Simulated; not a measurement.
**Screening in Sr2Nb2O7 (Cmc2_1)**

Aim: the electronic dielectric constant of Sr2Nb2O7 (Cmc2_1) by perturbation theory, a sum over states and the RPA step of G0W0.

Calculated with an electronic-structure code; linear response on LDA, plane waves, PAW.

Report form: the programs' logs are mostly left out.

### 1. The structure

It takes space group Cmc2_1 (No. 36, orthorhombic). Conventional cell: a = 3.933 Å, b = 26.726 Å, c = 5.683 Å, α = 90.00°, β = 90.00°, γ = 90.00°. Nearest to Sr lie 12 O at 2.54 to 2.98 Å. Sr has 7 O at 2.44 to 3.03 Å nearest. Nearest to Nb lie 6 O at 1.83 to 2.23 Å. Nb has 6 O at 1.84 to 2.19 Å nearest. Nearest to O lie 2 Nb at 1.95 to 2.07 Å and 2 Sr at 2.54 Å. Nearest to O lie 1 Nb at 1.83 Å and 3 Sr at 2.51 to 2.65 Å. Farther neighbours and most contacts between anions are not listed.

Geometry: measured cell, ions relaxed with LDA. The runs that relaxed it are not among those shown. The default PAW set here is soft_2. Its files were made with PBE.

### 2. Response to a homogeneous field

The response to a uniform field gives ε∞, a yardstick for the screening that GW builds on its mesh.

This step: dielectric response by perturbation theory, LDA, plane waves, PAW.

Contents of input.yaml:

```yaml
crystal:
  lattice:
    - [1.9665, -13.363, 0.0]
    - [1.9665, 13.363, 0.0]
    - [0.0, 0.0, 5.683]
  atoms:
    - { symbol: Sr, position: [0.5521877735, 0.4478122265, 0.5350979701] }
    - { symbol: Sr, position: [0.4478122265, 0.5521877735, 0.0350979701] }
    - { symbol: Sr, position: [0.2884570159, 0.7115429841, 0.4875494494] }
    - { symbol: Sr, position: [0.7115429841, 0.2884570159, 0.9875494494] }
    - { symbol: Nb, position: [0.1606484813, 0.8393515187, 0.5150898079] }
    - { symbol: Nb, position: [0.8393515187, 0.1606484813, 0.0150898079] }
    - { symbol: Nb, position: [0.9434264842, 0.0565735158, 0.5349215033] }
    - { symbol: Nb, position: [0.0565735158, 0.9434264842, 0.0349215033] }
    - { symbol: O, position: [0.0935471133, 0.9064528867, 0.3315407553] }
    - { symbol: O, position: [0.9064528867, 0.0935471133, 0.8315407553] }
    - { symbol: O, position: [0.2020724294, 0.7979275706, 0.2582045411] }
    - { symbol: O, position: [0.7979275706, 0.2020724294, 0.7582045411] }
    - { symbol: O, position: [0.5473132226, 0.4526867774, 0.0581390819] }
    - { symbol: O, position: [0.4526867774, 0.5473132226, 0.5581390819] }
    - { symbol: O, position: [0.9940311537, 0.0059688463, 0.2826369759] }
    - { symbol: O, position: [0.0059688463, 0.9940311537, 0.7826369759] }
    - { symbol: O, position: [0.8925161746, 0.1074838254, 0.3171551388] }
    - { symbol: O, position: [0.1074838254, 0.8925161746, 0.8171551388] }
    - { symbol: O, position: [0.3501854685, 0.6498145315, 0.0412420124] }
    - { symbol: O, position: [0.6498145315, 0.3501854685, 0.5412420124] }
    - { symbol: O, position: [0.7875113644, 0.2124886356, 0.234822764] }
    - { symbol: O, position: [0.2124886356, 0.7875113644, 0.734822764] }
kpoints:
  mp_grid: { grid: [6, 6, 4] }
hamiltonian:
  xc: lda
scf:
  occupations: { method: fixed }
dielectric: {}
```

The run is started by

```console
> dft run input.yaml --threads 24 --pin off --max-ram 82944MiB --backend cuda --events-out ev --progress --plain --runs-dir out --devices 1 --max-vram 78GiB
```

Run time: 36 s. Hardware: 1 × NVIDIA GB200 (shared by 2 runs) with 24 threads of Arm Neoverse V2, shared host; peak memory 9.8 GiB; 9 min of CPU time.

This step gave:

```
stated error of ε∞ : 0.027
```

One over ε∞ averages 0.21, somewhat under the quarter of exact exchange in PBE0.

High-frequency dielectric tensor:

```
5.14 0.00 0.00
0.00 4.54 0.00
0.00 0.00 4.90
```

Born effective charge (e), principal values of the symmetric part by kind of site:

| atom | atoms with these values | low | middle | high | mean |
| --- | --- | --- | --- | --- | --- |
| Sr1 | 2 | 2.09 | 2.59 | 2.68 | 2.45 |
| Sr3 | 2 | 2.59 | 2.72 | 3.02 | 2.78 |
| Nb5 | 2 | 6.03 | 6.67 | 7.84 | 6.85 |
| Nb7 | 2 | 5.69 | 7.78 | 7.85 | 7.10 |
| O9 | 2 | -5.32 | -1.91 | -1.72 | -2.98 |
| O11 | 2 | -3.83 | -1.58 | -1.54 | -2.32 |
| O13 | 2 | -6.02 | -1.74 | -1.32 | -3.02 |
| O15 | 2 | -4.81 | -2.02 | -1.60 | -2.81 |
| O17 | 2 | -4.88 | -1.43 | -1.29 | -2.53 |
| O19 | 2 | -6.04 | -1.61 | -1.28 | -2.98 |
| O21 | 2 | -3.90 | -1.86 | -1.83 | -2.53 |

In full for Sr3:

```
2.59 0.00 0.00
0.00 2.93 0.25
0.00 0.01 2.81
```

### 3. Independent-particle spectrum

The independent-particle spectrum shows where the oscillator strength lies, before excitons and local fields.

This step: independent-particle optics on LDA, plane waves, PAW.

input.yaml, as its differences from that of step 2:

```diff
@@ -34,2 +34,4 @@
   occupations: { method: fixed }
-dielectric: {}
+  n_extra_bands: 204
+output:
+  optics: { e_range: [0, 25], de: 0.1, sigma: 0.2 }
```

Wall time 32 s (1 × NVIDIA GB200 (shared by 2 runs) with 24 threads); peak memory 8.5 GiB.

Numbers from this step:

* ε∞ without local fields (xx, yy, zz): 5.327, 5.187, 5.463
* electrons in the f-sum (xx, yy, zz): 131.7, 131.4, 131.2
* bands in the explicit sum (the static value is completed to all bands): 292

The sum gives ε∞ = 5.33, 5.19 and 5.46 without local fields.

Independent particles, no local fields, Gaussian width 0.2 eV. ε₂ against photon energy; read off at these points:

| photon energy (eV) | xx | yy | zz |
| --- | --- | --- | --- |
| 2.50 | 6.4e-4 | 0 | 3.6e-5 |
| 3.00 | 0.0932 | 0.00240 | 0.0225 |
| 3.50 | 1.98 | 0.711 | 0.709 |
| 4.00 | 4.11 | 2.78 | 3.36 |
| 4.50 | 6.53 | 5.06 | 4.78 |
| 5.00 | 8.19 | 7.24 | 8.13 |
| 5.10 | 8.37 | 7.60 | 8.68 |
| 5.20 | 8.24 | 7.82 | 9.29 |
| 5.40 | 6.68 | 7.23 | 9.98 |
| 5.50 | 5.62 | 6.65 | 9.72 |
| 6.00 | 3.08 | 4.17 | 5.14 |
| 6.50 | 2.41 | 2.88 | 2.53 |
| 7.00 | 2.40 | 2.39 | 2.45 |
| 7.50 | 3.12 | 4.05 | 4.74 |
| 8.00 | 3.43 | 5.18 | 4.87 |
| 8.30 | 3.64 | 5.78 | 5.47 |
| 8.40 | 3.77 | 5.73 | 5.58 |
| 8.50 | 3.90 | 5.50 | 5.44 |
| 9.00 | 4.44 | 4.61 | 4.23 |
| 9.10 | 4.46 | 4.53 | 4.12 |
| 9.50 | 4.40 | 4.37 | 3.95 |
| 10.00 | 4.28 | 4.00 | 3.97 |
| 10.50 | 3.88 | 3.51 | 3.65 |
| 11.00 | 3.62 | 2.59 | 3.12 |
| 11.50 | 2.83 | 2.16 | 2.50 |
| 12.00 | 2.27 | 1.97 | 2.18 |
| 12.50 | 2.03 | 1.59 | 1.73 |
| 13.00 | 1.82 | 1.34 | 1.53 |
| 13.50 | 1.38 | 1.23 | 1.15 |
| 14.00 | 1.13 | 1.12 | 1.02 |
| 14.50 | 0.939 | 1.02 | 0.956 |
| 15.00 | 1.04 | 0.962 | 0.926 |
| 15.50 | 0.950 | 1.01 | 0.933 |
| 16.00 | 0.896 | 1.12 | 0.930 |
| 16.50 | 1.06 | 1.08 | 1.00 |
| 17.00 | 1.23 | 1.06 | 1.08 |
| 17.50 | 1.25 | 1.14 | 1.15 |
| 18.00 | 1.34 | 1.20 | 1.12 |
| 18.50 | 1.30 | 1.24 | 1.11 |
| 19.00 | 1.29 | 1.24 | 1.15 |
| 19.50 | 1.53 | 1.91 | 1.34 |
| 20.00 | 1.72 | 1.80 | 1.46 |
| 20.50 | 1.58 | 2.04 | 1.82 |
| 21.00 | 1.49 | 2.04 | 1.89 |
| 21.50 | 1.94 | 1.92 | 1.97 |
| 22.00 | 1.91 | 2.16 | 2.77 |
| 22.50 | 2.59 | 2.45 | 2.83 |
| 22.60 | 2.61 | 2.54 | 2.85 |
| 23.00 | 2.13 | 2.20 | 2.18 |
| 23.50 | 2.23 | 2.28 | 1.94 |
| 24.00 | 1.61 | 1.55 | 1.54 |
| 24.50 | 1.72 | 1.29 | 1.13 |
| 25.00 | 1.28 | 1.17 | 1.23 |

The loss function has structure finer than the step of the table below, so its rows give means over 1 eV, whole bins alone (the curve runs from 0 to 25 eV). Peaks (eV: height): xx 6.0: 0.282, 14.2: 0.885, 20.6: 0.452; yy 6.2: 0.244, 13.7: 0.780; zz 6.4: 0.325, 13.8: 0.912, 24.8: 0.899.

Independent particles, no local fields, Gaussian width 0.2 eV. Loss function against photon energy; means over each step:

| photon energy (eV) | xx | yy | zz |
| --- | --- | --- | --- |
| 2 | 1.1e-6 | 0 | 0 |
| 3 | 0.00500 | 0.00129 | 0.00223 |
| 4 | 0.0473 | 0.0344 | 0.0322 |
| 5 | 0.102 | 0.0854 | 0.0665 |
| 6 | 0.254 | 0.201 | 0.205 |
| 7 | 0.172 | 0.144 | 0.169 |
| 8 | 0.159 | 0.136 | 0.151 |
| 9 | 0.178 | 0.203 | 0.220 |
| 10 | 0.221 | 0.250 | 0.252 |
| 11 | 0.290 | 0.371 | 0.322 |
| 12 | 0.431 | 0.525 | 0.455 |
| 13 | 0.573 | 0.709 | 0.688 |
| 14 | 0.833 | 0.731 | 0.869 |
| 15 | 0.660 | 0.573 | 0.686 |
| 16 | 0.481 | 0.463 | 0.512 |
| 17 | 0.402 | 0.413 | 0.438 |
| 18 | 0.411 | 0.368 | 0.422 |
| 19 | 0.387 | 0.309 | 0.355 |
| 20 | 0.394 | 0.339 | 0.323 |
| 21 | 0.392 | 0.401 | 0.347 |
| 22 | 0.364 | 0.392 | 0.320 |
| 23 | 0.438 | 0.424 | 0.429 |
| 24 | 0.566 | 0.588 | 0.631 |

### 4. RPA screening from the G0W0 run

G0W0 replaces the xc potential by the self-energy, built once from these orbitals. Only a window of levels is corrected, while the sums run over the empty bands that the input names.

This step: G0W0 on LDA, plane waves, PAW.

input.yaml, as its differences from that of step 3:

```diff
@@ -29,3 +29,3 @@
 kpoints:
-  mp_grid: { grid: [6, 6, 4] }
+  mp_grid: { grid: [4, 4, 2] }
 hamiltonian:
@@ -34,4 +34,7 @@
   occupations: { method: fixed }
-  n_extra_bands: 204
-output:
-  optics: { e_range: [0, 25], de: 0.1, sigma: 0.2 }
+gw:
+  n_empty_bands: 891
+  ecut_chi: 120.0
+  qp_bands: [v4, c4]
+  qp_kpoints: band_edges
+  screening: { model: contour_deformation }
```

Elapsed: 83 s, on 1 × NVIDIA GB200 (shared by 2 runs) with 24 threads; peak memory 4.4 GiB; 3.5 min of CPU time.

Numbers from this step:

```yaml
bands_summed: 979
rpa_eps_infinity_on_this_mesh_eigenvalues: 4.400, 4.863, 4.890
plane_waves_in_the_screening_matrix: 887
g0w0_gap_on_the_mesh: 4.253 eV
k_of_the_valence_top: 0, -0.5, 0
k_of_the_conduction_bottom: 0, 0, 0
starting_gap_on_the_mesh: 2.652 eV
least_direct_g0w0_gap_on_the_computed_points: 4.392 eV
```

The gap on the mesh goes from 2.65 eV to 4.25 eV, a correction of +1.60 eV. Between the two edge states, bare exchange in place of the xc potential would open the gap by 10.68 eV, and correlation takes back 9.07 eV.

Mean over the mesh in bins of 0.25 1/Å. The static inverse dielectric function, diagonal by length of q+G:

| length of q+G (Å⁻¹) | static inverse dielectric function, diagonal |
| --- | --- |
| 0.12 | 0.230 |
| 0.29 | 0.245 |
| 0.52 | 0.269 |
| 0.77 | 0.325 |
| 1.02 | 0.387 |
| 1.26 | 0.449 |
| 1.50 | 0.510 |
| 1.75 | 0.569 |
| 2.01 | 0.627 |
| 2.27 | 0.675 |
| 2.50 | 0.717 |
| 2.76 | 0.755 |
| 3.00 | 0.785 |
| 3.26 | 0.814 |
| 3.50 | 0.836 |
| 3.75 | 0.857 |
| 4.00 | 0.875 |
| 4.25 | 0.892 |
| 4.51 | 0.907 |
| 4.75 | 0.920 |
| 5.00 | 0.932 |
| 5.25 | 0.942 |
| 5.50 | 0.951 |

### 5. The values together

Times are wall times on 1 × NVIDIA GB200 (shared by 2 runs) with 24 threads of Arm Neoverse V2, shared host, good to a factor of about two.

| method | mesh | ε∞, low | middle | high | mean | time |
| --- | --- | --- | --- | --- | --- | --- |
| perturbation theory (local fields and xc kernel) | 6×6×4 (response on 384 points) | 4.54 | 4.90 | 5.14 | 4.86 | 36 s |
| sum over states (no local fields) | 6×6×4 | 5.19 | 5.33 | 5.46 | 5.33 | 32 s |
| RPA with local fields, on the GW mesh | 4×4×2 | 4.40 | 4.86 | 4.89 | 4.72 | 83 s |

### 6. Results

| Item | Value |
| --- | --- |
| perturbation theory (local fields and xc kernel) | 4.54, 4.90, 5.14 |
| sum over states (no local fields) | 5.19, 5.33, 5.46 |
| RPA with local fields, on the GW mesh | 4.40, 4.86, 4.89 |

Mean Born effective charge: Sr1 2.45, Sr3 2.78, Nb5 6.85, Nb7 7.10, O9 -2.98, O11 -2.32 e. Distinct peaks of the ε₂ (xx) stand at 5.1, 9.1 and 22.6 eV; the one at 5.1 eV is strongest. The most distinct maxima of the loss function (xx) lie at 6.0, 14.2 and 20.6 eV, the highest at 14.2 eV. The sum without local fields gives 5.33 in the mean against 4.86 by perturbation theory; local fields lower ε∞ and the xc kernel gives part of it back, though the sum also carries the error of its own mesh. The RPA values on the 4×4×2 mesh average 0.97 times those of perturbation theory (means 4.72 and 4.86). Without the xc kernel RPA should lie a little lower, and the mean does, by little. LDA usually puts the gap too low, which tends to raise ε∞. Ions are clamped, so the lattice part of the static constant is not in these numbers.

[Paths, hosts, dates, memory and timing lines, banners, echoed tables and standing remarks are left out of the program output.]

[Logs are printed without paths, hosts, clocks, repeated set-up lines and the standing remarks that a program may print on its own settings, such as how far it seeks lower states.]

[Runs of the session that timed out or met a known fault of the program may be left out.]

[Cells called generated may have been cut or substituted from an entry of the Crystallography Open Database or the Materials Project.]

[Hosts, paths, dates, database ids (printed as entryN), source tags and the programs' standing remarks are cut or masked in the printed files.]
